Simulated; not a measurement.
# Predicting a coupling of KFeF3 from a short series in isotropic strain

One exchange coupling of KFeF3 was computed for several values of isotropic strain. Fit a simple law to all rows but one, and predict the row left out.

Program: an electronic-structure code. Level of theory: PBEsol with U = 4.5 eV on Fe d; plane-wave spin-polarised DFT, collinear, PAW, exchange couplings from one run's states; PAW set soft_1. Results are calculated unless marked as measured.

In doubt: couplings from runs with rigid moments are approximate, which bears on exchange couplings and what follows from them.

**1. The starting structure**

The structure is cubic, space group Pm-3m (No. 221). Conventional cell: a = 4.120 Å, b = 4.120 Å, c = 4.120 Å, α = 90.00°, β = 90.00°, γ = 90.00°. Nearest to K lie 12 F at 2.91 Å. Fe has 6 F at 2.06 Å nearest. Nearest to F lie 2 Fe at 2.06 Å and 4 K at 2.91 Å. Farther neighbours and most contacts between anions are not listed.

**2. The reference run**

The input, input.yaml:

```yaml
crystal:
  lattice:
    - [8.2396, 0.0, 0.0]
    - [4.1198, 4.1198, 0.0]
    - [4.1198, 0.0, 4.1198]
  atoms:
    - { symbol: K, position: [0.75, 0.5, 0.5] }
    - { symbol: K, position: [0.25, 0.5, 0.5] }
    - { symbol: Fe, position: [0.0, 0.0, 0.0], spin: 3.4 }
    - { symbol: Fe, position: [0.5, 0.0, 0.0], spin: -3.4 }
    - { symbol: F, position: [0.25, 0.0, 0.0] }
    - { symbol: F, position: [0.75, 0.0, 0.0] }
    - { symbol: F, position: [0.75, 0.5, 0.0] }
    - { symbol: F, position: [0.25, 0.5, 0.0] }
    - { symbol: F, position: [0.75, 0.0, 0.5] }
    - { symbol: F, position: [0.25, 0.0, 0.5] }
magnetization:
  spin_polarized: true
kpoints:
  mp_grid: { grid: [4, 8, 8] }
  band_path:
    path:
      - [0.0, 0.0, 0.0]
      - [0.0, 0.5, 0.0]
      - [0.25, 0.625, 0.25]
      - [0.75, 0.75, 0.375]
      - [0.0, 0.0, 0.0]
      - [0.5, 0.5, 0.5]
      - [0.5, 0.75, 0.25]
    npoints: 11
hamiltonian:
  xc: pbesol
  hubbard:
    sites: [{ species: Fe, l: d, u_eff: 4.5, starting_ns: occupation_matrices }]
    projectors: ortho-atomic
  pseudopotentials: { kind: paw, paw: { folder: soft_1 }, xc_functional: pbe }
scf:
  occupations: { method: fermi_dirac, width: 0.05 }
  lower_state_search: "off"
output:
  write_bands: true
  eigenstates:
    nscf_kmesh: { grid: [4, 8, 8] }
    top_band: c92
    exchange_couplings: { magnetic: [{ species: Fe }], moments: rigid }
checkpoint:
  read: ground.run
```

Started as:

```bash
$ dft run input.yaml --threads 4 --pin off --max-ram 8192MiB --backend cpu --events-out ev --progress --plain --runs-dir out
```

Numbers of over 12 decimals in the logs are rounded to 6 here.

Log:

```text
[...]
k-point 0 ↑: bands = [... 42 lower, 3.5204, 4.0364, 4.4208, 5.8272, 9.2387, 9.8708, 9.9873, 10.8159, ... 10 higher]
  k-point 1 ↑: bands = [... 42 lower, 3.5972, 4.0635, 4.4250, 5.8191, 9.5039, 9.8728, 9.9904, 10.7524, ... 10 higher]
  k-point 2 ↑: bands = [... 42 lower, 3.7448, 4.0097, 4.4026, 5.8101, 9.8639, 10.0030, 10.1240, 10.7219, ... 10 higher]
  k-point 85 ↓: bands = [... 42 lower, 3.9668, 4.0535, 4.3165, 5.8187, 9.8316, 10.0260, 10.5709, 11.1415, ... 10 higher]
Occupation matrices written to <dir>
[key lines of the parts left out:]
SCF converged after 11 iterations
Magnetization: 0.0000 μB (46.0000 up, 46.0000 down)
Free energy (F): -16736.784352 eV
Fermi energy:    7.655927 eV
```

Elapsed: 68 s, on 4 threads of INTEL XEON PLATINUM 8581C at 2.10GHz (Emerald Rapids), shared host; peak memory 2.5 GiB; 4.3 min of CPU time.

The state is antiferromagnetic, the couplings are taken by the formula for rigid moments, and E = −Σ J_ij e_i·e_j over ordered pairs of unit vectors. The series follows the Fe–Fe pairs at 4.12 Å that are the strongest in this run. The other runs scale the cell and the atoms with it by 1 + ε, without relaxing, and converge the same order anew.

**3. The series**

| strain ε (%) | J (meV) | mean-field temperature (K) | largest moment (μB) | cheapest rotation on the mesh | gap |
| --- | --- | --- | --- | --- | --- |
| -4 | -6.429 | 295 | 3.35 | not negative | open |
| -2 | -5.077 | 232 | 3.39 | not negative | open |
| -1 | ? | ? | ? | ? | ? |
| 0 | -3.973 | 180 | 3.43 | not negative | open |
| +1 | -3.515 | 159 | 3.45 | not negative | open |
| +2 | -3.105 | 140 | 3.47 | not negative | open |
| +4 | -2.422 | 109 | 3.50 | not negative | open |

The cheapest rotation is the lowest energy of a small turn of the moments; a negative one marks a state that is not the lowest by its couplings. Wanted: J at strain ε = -1 %.

**4. The fit**

J is a net of several terms, and no law is assured; as a first guess try a power of the distance, |J| ∝ d^(−n), a straight line of ln|J| against ln(1 + ε): ln|J| = a + b ln(1 + ε), with n = −b.

| x = ln(1 + ε) | y = ln\|J\| | x − x̄ | y − ȳ | fit |
| --- | --- | --- | --- | --- |
| -0.04082 | 1.861 | -0.0421 | 0.504 | 1.871 |
| -0.02020 | 1.625 | -0.0215 | 0.268 | 1.619 |
| 0 | 1.380 | -0.00132 | 0.0229 | 1.373 |
| 0.009950 | 1.257 | 0.00863 | -0.0996 | 1.251 |
| 0.01980 | 1.133 | 0.0185 | -0.224 | 1.131 |
| 0.03922 | 0.8846 | 0.0379 | -0.472 | 0.8944 |

With x̄ = 0.001325 and ȳ = 1.357, least squares gives b = Σ(x − x̄)(y − ȳ)/Σ(x − x̄)² = -12.20 and a = ȳ − b x̄ = 1.373. At x = -0.01005 the line gives y = 1.495, so J = -4.46 meV.

**5. Outcome**

| Quantity | Value |
| --- | --- |
| J predicted by the fit | -4.46 meV |
| J of the withheld run | -4.47 meV |
| mean-field temperature of the withheld run | 203 K |
| largest moment of the withheld run | 3.41 μB |
| its cheapest rotation and gap | not negative, open |

In words: The fit predicts -4.46 meV, and the withheld run gave -4.47 meV: a miss of under 1 %. The line holds the rows used within 1 % of J. At constrained moments the reference run gives -3.50 meV for these pairs.

Caveats: Computed site moments are counted inside spheres whose size follows the cell. Couplings at rigid moments can miss size and sign. Atoms were strained with the cell and not relaxed. Temperatures are mean-field values for classical spins, which lie above the model's own transition. Against total energies, these couplings put the other orders at 15 meV («antiferro q=(0,1/2,1/2) +−», self-consistent 13), 31 meV («antiferro q=(0,0,1/2) +−», self-consistent 28) and 48 meV («ferro +», self-consistent 43) a magnetic atom above «antiferro q=(1/2,1/2,1/2) +−» (free energies at a smearing of 0.05 eV; pairs out to 10.1 Å, the last 1 Å of which moves the sums by up to 6.6e-4 meV; q in fractions of the reciprocal vectors of the smallest cell). The cell is a database entry; whether it is the phase that this substance takes at low temperature was not checked, so the results belong to this structure alone. The program's own search for lower states was off in the run that this rests on.

[Logs and program files are shortened in this print: banners, set-up blocks, solver, clock and traceback lines can be left out without a mark of their own.]

[Logs are printed without paths, hosts, clocks, repeated set-up lines and the standing remarks that a program may print on its own settings, such as how far it seeks lower states.]

[Hosts, paths, dates, database ids (printed as entryN), source tags and the programs' standing remarks are cut or masked in the printed files.]

[Where a cell is said to come from a database of computed structures, the database is the Materials Project.]
